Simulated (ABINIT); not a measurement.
# CsI (Pm-3m): a self-consistent loop beyond G0W0, cycle by cycle, part 3 of 4

Aim: iterate the self-energy on CsI (Pm-3m) and follow the gap from cycle to cycle.

ABINIT 10.8.3; PBE and many-body steps on it, plane waves. Known limits of the many-body steps: not at the basis limit; no spin-orbit coupling.

So far. Step 11 (Self-consistent COHSEX, cycle 3): Against the cycle before, the gap moves by +0.098 eV.

### Step 14. Self-consistent COHSEX, cycle 4

This step: self-consistent COHSEX on PBE, plane waves, norm-conserving pseudopotentials.

The input, run.abi:

```
acell 3*1.0 Angstrom
rprim 
  4.566700000000 0.000000000000 0.000000000000
  0.000000000000 4.566700000000 0.000000000000
  0.000000000000 0.000000000000 4.566700000000
ntypat 2
znucl 55 53
natom 2
typat 1 2
xred 
  0.000000000000 0.000000000000 0.000000000000
  0.500000000000 0.500000000000 0.500000000000
pp_dirpath "pseudos"
pseudos "Cs.upf, I.upf"
ecut 31
ngkpt 4 4 4
nshiftk 1
shiftk 0 0 0
kptopt 1
chksymbreak 0
istwfk *1
occopt 1
irdwfk 1
optdriver 4
nband 118
gwcalctyp 27
ecutsigx 31
symsigma 0
nkptgw 10
kptgw 
  0.0000000000 0.0000000000 0.0000000000
  0.2500000000 0.0000000000 0.0000000000
  0.5000000000 0.0000000000 0.0000000000
  0.2500000000 0.2500000000 0.0000000000
  0.5000000000 0.2500000000 0.0000000000
  0.5000000000 0.5000000000 0.0000000000
  0.2500000000 0.2500000000 0.2500000000
  0.5000000000 0.2500000000 0.2500000000
  0.5000000000 0.5000000000 0.2500000000
  0.5000000000 0.5000000000 0.5000000000
bdgw 
  1 36
  1 36
  1 36
  1 36
  1 36
  1 36
  1 36
  1 36
  1 36
  1 36
ecuteps 4
irdscr 1
irdqps 1
rhoqpmix 0.3
indata_prefix "in"
outdata_prefix "out"
tmpdata_prefix "tmp"
```

The run is started by

```
> OMP_NUM_THREADS=1 mpirun -n 8 abinit run.abi > log
```

What it wrote:

```text
.Version 10.8.3 of ABINIT. v10.8.2 released Aug 2026.

 Symmetries : space group Pm -3 m (#221); Bravais cP (primitive cubic)
[... echo of the input left out ...]
== DATASET  1 ==================================================================
-   mpi_nproc: 8, omp_nthreads: 1 (-1 if OMP is not activated)

--- !DatasetInfo
iteration_state: {dtset: 1, }
dimensions: {natom: 2, nkpt: 10, mband: 118, nsppol: 1, nspinor: 1, nspden: 1, mpw: 5400, }
cutoff_energies: {ecut:  31.0, pawecutdg:  -1.0, }
[...]
.  kptgw no:  3; Maximum DeltaE = (   0.046  -0.000) for band index:  2
[...]
.  kptgw no:  9; Maximum DeltaE = (   0.052  -0.000) for band index:  2
.  kptgw no: 10; Maximum DeltaE = (   0.053  -0.000) for band index:  2

== END DATASET(S) ==============================================================
================================================================================

 -outvars: echo values of variables after computation  --------
           etotal      0.0000000000E+00
            nband         118
             nkpt          10
          spgroup         221
 [... the other variables as echoed above ...]

 Calculation completed.
```

Wall time 77 s (8 MPI ranks of AMD EPYC 9R45, shared host); peak memory 5.8 GiB.

This step gave:

```
quasiparticle gap on the mesh                         : 7.334 eV
gap of the density functional on the mesh             : 3.883 eV
k of the valence top                                  : 0.5, 0.5, 0
k of the conduction bottom                            : 0, 0, 0
least direct quasiparticle gap on the computed points : 7.424 eV
```

Against the cycle before, the gap moves by −0.025 eV.

### Step 15. Screening, 4×4×4 mesh, 118 bands, screening to 108.8 eV

This step: RPA screening on PBE, plane waves, norm-conserving pseudopotentials.

The input, run.abi:

```
acell 3*1.0 Angstrom
rprim 
  4.566700000000 0.000000000000 0.000000000000
  0.000000000000 4.566700000000 0.000000000000
  0.000000000000 0.000000000000 4.566700000000
ntypat 2
znucl 55 53
natom 2
typat 1 2
xred 
  0.000000000000 0.000000000000 0.000000000000
  0.500000000000 0.500000000000 0.500000000000
pp_dirpath "pseudos"
pseudos "Cs.upf, I.upf"
ecut 31
ngkpt 4 4 4
nshiftk 1
shiftk 0 0 0
kptopt 1
chksymbreak 0
istwfk *1
occopt 1
irdwfk 1
optdriver 3
nband 118
ecuteps 4
inclvkb 2
awtr 1
symchi 1
gwcalctyp 27
nfreqre 1
nfreqim 0
mbpt_sciss 3.695 eV
nqptdm 1
qptdm 
  0 0 0
indata_prefix "in"
outdata_prefix "out"
tmpdata_prefix "tmp"
```

What it wrote:

```text
.Version 10.8.3 of ABINIT. v10.8.2 released Aug 2026.

 Symmetries : space group Pm -3 m (#221); Bravais cP (primitive cubic)
[... echo of the input left out ...]
== DATASET  1 ==================================================================
-   mpi_nproc: 8, omp_nthreads: 1 (-1 if OMP is not activated)

--- !DatasetInfo
iteration_state: {dtset: 1, }
dimensions: {natom: 2, nkpt: 10, mband: 118, nsppol: 1, nspinor: 1, nspden: 1, mpw: 5400, }
cutoff_energies: {ecut:  31.0, pawecutdg:  -1.0, }
[...]
[... chi0 elements left out ...]
 For q-point:  0.000010 0.000020 0.000030
  dielectric constant =   2.4926
  dielectric constant without local fields =   2.8834

  Average fulfillment of the sum rule on Im[epsilon] for q-point    1 :    104.54  [%]
[... wings left out ...]
== END DATASET(S) ==============================================================
================================================================================

 -outvars: echo values of variables after computation  --------
           etotal      0.0000000000E+00
            nband         118
             nkpt          10
          spgroup         221
 [... the other variables as echoed above ...]

 Calculation completed.
```

Elapsed: 5.4 s, on 8 MPI ranks; peak memory 1.4 GiB.

Numbers from this step:

```
ε∞ with local fields, on this mesh, along the program's q direction : 2.493
the same without local fields                                       : 2.883
plasma frequency                                                    : 15.22 eV
plane waves in the screening matrix                                 : 251
```

This screening uses the functional's bands under a rigid shift, the mean opening of the cycle before.

### Step 16. Screening, 4×4×4 mesh, 118 bands, screening to 108.8 eV

This step: RPA screening on PBE from quasiparticle energies and orbitals, plane waves, norm-conserving pseudopotentials.

run.abi, as its differences from that of step 15:

```diff
@@ -32,6 +32,14 @@
 nfreqim 0
-mbpt_sciss 3.695 eV
-nqptdm 1
+irdqps 1
+nqptdm 9
 qptdm 
-  0 0 0
+  0.2500000000 0.0000000000 0.0000000000
+  0.5000000000 0.0000000000 0.0000000000
+  0.2500000000 0.2500000000 0.0000000000
+  0.5000000000 0.2500000000 0.0000000000
+  0.5000000000 0.5000000000 0.0000000000
+  0.2500000000 0.2500000000 0.2500000000
+  0.5000000000 0.2500000000 0.2500000000
+  0.5000000000 0.5000000000 0.2500000000
+  0.5000000000 0.5000000000 0.5000000000
 indata_prefix "in"
```

The input, mrgscr.stdin:

```
2
merged
q0_SCR
out_SCR
1
```

The run is started by

```
> OMP_NUM_THREADS=1 mpirun -n 8 abinit run.abi > log; mrgscr < mrgscr.stdin
```

What it wrote:

```text
.Version 10.8.3 of ABINIT. v10.8.2 released Aug 2026.

 Symmetries : space group Pm -3 m (#221); Bravais cP (primitive cubic)
[... echo of the input left out ...]
== DATASET  1 ==================================================================
-   mpi_nproc: 8, omp_nthreads: 1 (-1 if OMP is not activated)

--- !DatasetInfo
iteration_state: {dtset: 1, }
dimensions: {natom: 2, nkpt: 10, mband: 118, nsppol: 1, nspinor: 1, nspden: 1, mpw: 5400, }
cutoff_energies: {ecut:  31.0, pawecutdg:  -1.0, }
[...]
q-point number  1        q = ( 0.250000, 0.000000, 0.000000) [r.l.u.]
--------------------------------------------------------------------------------
[... chi0 elements left out ...]
  Average fulfillment of the sum rule on Im[epsilon] for q-point    2 :    133.59  [%]

--------------------------------------------------------------------------------
  q-point number  2        q = ( 0.500000, 0.000000, 0.000000) [r.l.u.]
--------------------------------------------------------------------------------
[... chi0 elements left out ...]
  Average fulfillment of the sum rule on Im[epsilon] for q-point    3 :    122.88  [%]

 [... 7 further q-points ...]
```

Elapsed: 9 s, on 8 MPI ranks; peak memory 1.6 GiB.

Numbers from this step:

| Property | Result |
| --- | --- |
| plasma frequency | 15.22 eV |
| plane waves in the screening matrix | 251 |

This screening reads the quasiparticle levels of the cycle before.

### Step 17. Self-consistent COHSEX, cycle 5

This step: self-consistent COHSEX on PBE, plane waves, norm-conserving pseudopotentials.

run.abi, as its differences from that of step 16:

```diff
@@ -23,14 +23,10 @@
 irdwfk 1
-optdriver 3
+optdriver 4
 nband 118
-ecuteps 4
-inclvkb 2
-awtr 1
-symchi 1
 gwcalctyp 27
-nfreqre 1
-nfreqim 0
-irdqps 1
-nqptdm 9
-qptdm 
+ecutsigx 31
+symsigma 0
+nkptgw 10
+kptgw 
+  0.0000000000 0.0000000000 0.0000000000
   0.2500000000 0.0000000000 0.0000000000
@@ -44,2 +40,17 @@
   0.5000000000 0.5000000000 0.5000000000
+bdgw 
+  1 36
+  1 36
+  1 36
+  1 36
+  1 36
+  1 36
+  1 36
+  1 36
+  1 36
+  1 36
+ecuteps 4
+irdscr 1
+irdqps 1
+rhoqpmix 0.3
 indata_prefix "in"
```

The run is started by

```
> OMP_NUM_THREADS=1 mpirun -n 8 abinit run.abi > log
```

What it wrote:

```text
.Version 10.8.3 of ABINIT. v10.8.2 released Aug 2026.

 Symmetries : space group Pm -3 m (#221); Bravais cP (primitive cubic)
[... echo of the input left out ...]
== DATASET  1 ==================================================================
-   mpi_nproc: 8, omp_nthreads: 1 (-1 if OMP is not activated)

--- !DatasetInfo
iteration_state: {dtset: 1, }
dimensions: {natom: 2, nkpt: 10, mband: 118, nsppol: 1, nspinor: 1, nspden: 1, mpw: 5400, }
cutoff_energies: {ecut:  31.0, pawecutdg:  -1.0, }
[...]
.  kptgw no:  3; Maximum DeltaE = (   0.041   0.000) for band index:  2
[...]
.  kptgw no:  9; Maximum DeltaE = (   0.045  -0.000) for band index:  2
.  kptgw no: 10; Maximum DeltaE = (   0.046   0.000) for band index:  2

== END DATASET(S) ==============================================================
================================================================================

 -outvars: echo values of variables after computation  --------
           etotal      0.0000000000E+00
            nband         118
             nkpt          10
          spgroup         221
 [... the other variables as echoed above ...]

 Calculation completed.
```

Elapsed: 76 s, on 8 MPI ranks; peak memory 5.8 GiB.

This step gave:

| Quantity | Value |
| --- | --- |
| quasiparticle gap on the mesh | 7.290 eV |
| gap of the density functional on the mesh | 3.883 eV |
| k of the valence top | 0.5, 0.5, 0 |
| k of the conduction bottom | 0, 0, 0 |
| least direct quasiparticle gap on the computed points | 7.383 eV |

Against the cycle before, the gap moves by −0.044 eV.

### Step 18. Screening, 4×4×4 mesh, 118 bands, screening to 108.8 eV

This step: RPA screening on PBE, plane waves, norm-conserving pseudopotentials.

The input, run.abi:

```
acell 3*1.0 Angstrom
rprim 
  4.566700000000 0.000000000000 0.000000000000
  0.000000000000 4.566700000000 0.000000000000
  0.000000000000 0.000000000000 4.566700000000
ntypat 2
znucl 55 53
natom 2
typat 1 2
xred 
  0.000000000000 0.000000000000 0.000000000000
  0.500000000000 0.500000000000 0.500000000000
pp_dirpath "pseudos"
pseudos "Cs.upf, I.upf"
ecut 31
ngkpt 4 4 4
nshiftk 1
shiftk 0 0 0
kptopt 1
chksymbreak 0
istwfk *1
occopt 1
irdwfk 1
optdriver 3
nband 118
ecuteps 4
inclvkb 2
awtr 1
symchi 1
gwcalctyp 27
nfreqre 1
nfreqim 0
mbpt_sciss 3.652 eV
nqptdm 1
qptdm 
  0 0 0
indata_prefix "in"
outdata_prefix "out"
tmpdata_prefix "tmp"
```

What it wrote:

```text
.Version 10.8.3 of ABINIT. v10.8.2 released Aug 2026.

 Symmetries : space group Pm -3 m (#221); Bravais cP (primitive cubic)
[... echo of the input left out ...]
== DATASET  1 ==================================================================
-   mpi_nproc: 8, omp_nthreads: 1 (-1 if OMP is not activated)

--- !DatasetInfo
iteration_state: {dtset: 1, }
dimensions: {natom: 2, nkpt: 10, mband: 118, nsppol: 1, nspinor: 1, nspden: 1, mpw: 5400, }
cutoff_energies: {ecut:  31.0, pawecutdg:  -1.0, }
[...]
[... chi0 elements left out ...]
 For q-point:  0.000010 0.000020 0.000030
  dielectric constant =   2.4976
  dielectric constant without local fields =   2.8903

  Average fulfillment of the sum rule on Im[epsilon] for q-point    1 :    104.37  [%]
[... wings left out ...]
== END DATASET(S) ==============================================================
================================================================================

 -outvars: echo values of variables after computation  --------
           etotal      0.0000000000E+00
            nband         118
             nkpt          10
          spgroup         221
 [... the other variables as echoed above ...]

 Calculation completed.
```

Run time: 5 s. Hardware: 8 MPI ranks; peak memory 1.3 GiB; 38 s of CPU time.

This step gave:

```yaml
eps_infinity_with_local_fields_on_this_mesh_along_the_program_s_q_direction: 2.498
the_same_without_local_fields: 2.890
plasma_frequency: 15.22 eV
plane_waves_in_the_screening_matrix: 251
```

This screening uses the functional's bands under a rigid shift, the mean opening of the cycle before.

### Step 19. Screening, 4×4×4 mesh, 118 bands, screening to 108.8 eV

This step: RPA screening on PBE from quasiparticle energies and orbitals, plane waves, norm-conserving pseudopotentials.

run.abi, as its differences from that of step 18:

```diff
@@ -32,6 +32,14 @@
 nfreqim 0
-mbpt_sciss 3.652 eV
-nqptdm 1
+irdqps 1
+nqptdm 9
 qptdm 
-  0 0 0
+  0.2500000000 0.0000000000 0.0000000000
+  0.5000000000 0.0000000000 0.0000000000
+  0.2500000000 0.2500000000 0.0000000000
+  0.5000000000 0.2500000000 0.0000000000
+  0.5000000000 0.5000000000 0.0000000000
+  0.2500000000 0.2500000000 0.2500000000
+  0.5000000000 0.2500000000 0.2500000000
+  0.5000000000 0.5000000000 0.2500000000
+  0.5000000000 0.5000000000 0.5000000000
 indata_prefix "in"
```

mrgscr.stdin is that of step 16.

The run is started by

```
> OMP_NUM_THREADS=1 mpirun -n 8 abinit run.abi > log; mrgscr < mrgscr.stdin
```

What it wrote:

```text
.Version 10.8.3 of ABINIT. v10.8.2 released Aug 2026.

 Symmetries : space group Pm -3 m (#221); Bravais cP (primitive cubic)
[... echo of the input left out ...]
== DATASET  1 ==================================================================
-   mpi_nproc: 8, omp_nthreads: 1 (-1 if OMP is not activated)

--- !DatasetInfo
iteration_state: {dtset: 1, }
dimensions: {natom: 2, nkpt: 10, mband: 118, nsppol: 1, nspinor: 1, nspden: 1, mpw: 5400, }
cutoff_energies: {ecut:  31.0, pawecutdg:  -1.0, }
[...]
q-point number  1        q = ( 0.250000, 0.000000, 0.000000) [r.l.u.]
--------------------------------------------------------------------------------
[... chi0 elements left out ...]
  Average fulfillment of the sum rule on Im[epsilon] for q-point    2 :    133.54  [%]

--------------------------------------------------------------------------------
  q-point number  2        q = ( 0.500000, 0.000000, 0.000000) [r.l.u.]
--------------------------------------------------------------------------------
[... chi0 elements left out ...]
  Average fulfillment of the sum rule on Im[epsilon] for q-point    3 :    122.84  [%]

 [... 7 further q-points ...]
```

It took 9 s on 8 MPI ranks; peak memory 1.6 GiB; 70 s of CPU time.

Numbers from this step:

| Quantity | Value |
| --- | --- |
| plasma frequency | 15.22 eV |
| plane waves in the screening matrix | 251 |

This screening reads the quasiparticle levels of the cycle before.

### Step 20. Self-consistent COHSEX, cycle 6

This step: self-consistent COHSEX on PBE, plane waves, norm-conserving pseudopotentials.

run.abi, as its differences from that of step 19:

```diff
@@ -23,14 +23,10 @@
 irdwfk 1
-optdriver 3
+optdriver 4
 nband 118
-ecuteps 4
-inclvkb 2
-awtr 1
-symchi 1
 gwcalctyp 27
-nfreqre 1
-nfreqim 0
-irdqps 1
-nqptdm 9
-qptdm 
+ecutsigx 31
+symsigma 0
+nkptgw 10
+kptgw 
+  0.0000000000 0.0000000000 0.0000000000
   0.2500000000 0.0000000000 0.0000000000
@@ -44,2 +40,17 @@
   0.5000000000 0.5000000000 0.5000000000
+bdgw 
+  1 36
+  1 36
+  1 36
+  1 36
+  1 36
+  1 36
+  1 36
+  1 36
+  1 36
+  1 36
+ecuteps 4
+irdscr 1
+irdqps 1
+rhoqpmix 0.3
 indata_prefix "in"
```

The run is started by

```
> OMP_NUM_THREADS=1 mpirun -n 8 abinit run.abi > log
```

What it wrote:

```text
.Version 10.8.3 of ABINIT. v10.8.2 released Aug 2026.

 Symmetries : space group Pm -3 m (#221); Bravais cP (primitive cubic)
[... echo of the input left out ...]
== DATASET  1 ==================================================================
-   mpi_nproc: 8, omp_nthreads: 1 (-1 if OMP is not activated)

--- !DatasetInfo
iteration_state: {dtset: 1, }
dimensions: {natom: 2, nkpt: 10, mband: 118, nsppol: 1, nspinor: 1, nspden: 1, mpw: 5400, }
cutoff_energies: {ecut:  31.0, pawecutdg:  -1.0, }
[...]
.  kptgw no:  3; Maximum DeltaE = (   0.023  -0.000) for band index:  2
[...]
.  kptgw no:  9; Maximum DeltaE = (   0.026  -0.000) for band index:  2
.  kptgw no: 10; Maximum DeltaE = (   0.026   0.000) for band index:  2

== END DATASET(S) ==============================================================
================================================================================

 -outvars: echo values of variables after computation  --------
           etotal      0.0000000000E+00
            nband         118
             nkpt          10
          spgroup         221
 [... the other variables as echoed above ...]

 Calculation completed.
```

Elapsed: 74 s, on 8 MPI ranks; peak memory 5.8 GiB; 9.8 min of CPU time.

Numbers from this step:

| Item | Value |
| --- | --- |
| quasiparticle gap on the mesh | 7.26 eV |
| gap of the density functional on the mesh | 3.883 eV |
| k of the valence top | 0.5, 0.5, 0 |
| k of the conduction bottom | 0, 0, 0 |
| least direct quasiparticle gap on the computed points | 7.353 eV |

Against the cycle before, the gap moves by −0.030 eV.

### Step 21. Screening, 4×4×4 mesh, 118 bands, screening to 108.8 eV

This step: RPA screening on PBE, plane waves, norm-conserving pseudopotentials.

The input, run.abi:

```
acell 3*1.0 Angstrom
rprim 
  4.566700000000 0.000000000000 0.000000000000
  0.000000000000 4.566700000000 0.000000000000
  0.000000000000 0.000000000000 4.566700000000
ntypat 2
znucl 55 53
natom 2
typat 1 2
xred 
  0.000000000000 0.000000000000 0.000000000000
  0.500000000000 0.500000000000 0.500000000000
pp_dirpath "pseudos"
pseudos "Cs.upf, I.upf"
ecut 31
ngkpt 4 4 4
nshiftk 1
shiftk 0 0 0
kptopt 1
chksymbreak 0
istwfk *1
occopt 1
irdwfk 1
optdriver 3
nband 118
ecuteps 4
inclvkb 2
awtr 1
symchi 1
gwcalctyp 27
nfreqre 1
nfreqim 0
mbpt_sciss 3.622 eV
nqptdm 1
qptdm 
  0 0 0
indata_prefix "in"
outdata_prefix "out"
tmpdata_prefix "tmp"
```

What it wrote:

```text
.Version 10.8.3 of ABINIT. v10.8.2 released Aug 2026.

 Symmetries : space group Pm -3 m (#221); Bravais cP (primitive cubic)
[... echo of the input left out ...]
== DATASET  1 ==================================================================
-   mpi_nproc: 8, omp_nthreads: 1 (-1 if OMP is not activated)

--- !DatasetInfo
iteration_state: {dtset: 1, }
dimensions: {natom: 2, nkpt: 10, mband: 118, nsppol: 1, nspinor: 1, nspden: 1, mpw: 5400, }
cutoff_energies: {ecut:  31.0, pawecutdg:  -1.0, }
[...]
[... chi0 elements left out ...]
 For q-point:  0.000010 0.000020 0.000030
  dielectric constant =   2.5010
  dielectric constant without local fields =   2.8953

  Average fulfillment of the sum rule on Im[epsilon] for q-point    1 :    104.25  [%]
[... wings left out ...]
== END DATASET(S) ==============================================================
================================================================================

 -outvars: echo values of variables after computation  --------
           etotal      0.0000000000E+00
            nband         118
             nkpt          10
          spgroup         221
 [... the other variables as echoed above ...]

 Calculation completed.
```

It took 5 s on 8 MPI ranks; peak memory 1.3 GiB; 38 s of CPU time.

Numbers from this step:

* ε∞ with local fields, on this mesh, along the program's q direction: 2.501
* the same without local fields: 2.895
* plasma frequency: 15.22 eV
* plane waves in the screening matrix: 251

This screening uses the functional's bands under a rigid shift, the mean opening of the cycle before.

[end of part 3 of 4]

[Paths, hosts, dates, memory and timing lines, banners, echoed tables and standing remarks are left out of the program output.]

[Logs are printed without paths, hosts, clocks, repeated set-up lines and the standing remarks that a program may print on its own settings, such as how far it seeks lower states.]

[Runs of the session that timed out or met a known fault of the program may be left out.]

[Hosts, paths, dates, database ids (printed as entryN), source tags and the programs' standing remarks are cut or masked in the printed files.]

[G0W0 gaps are taken among the corrected bands and points alone; a level outside them can change the order at an edge.]

[Where the unnamed code stands beside ABINIT at settings called matched, ABINIT's density can come from a denser mesh and the files from another edition; pairs whose starting gaps differed by over 0.03 eV were left out, so agreement reads better than it is.]
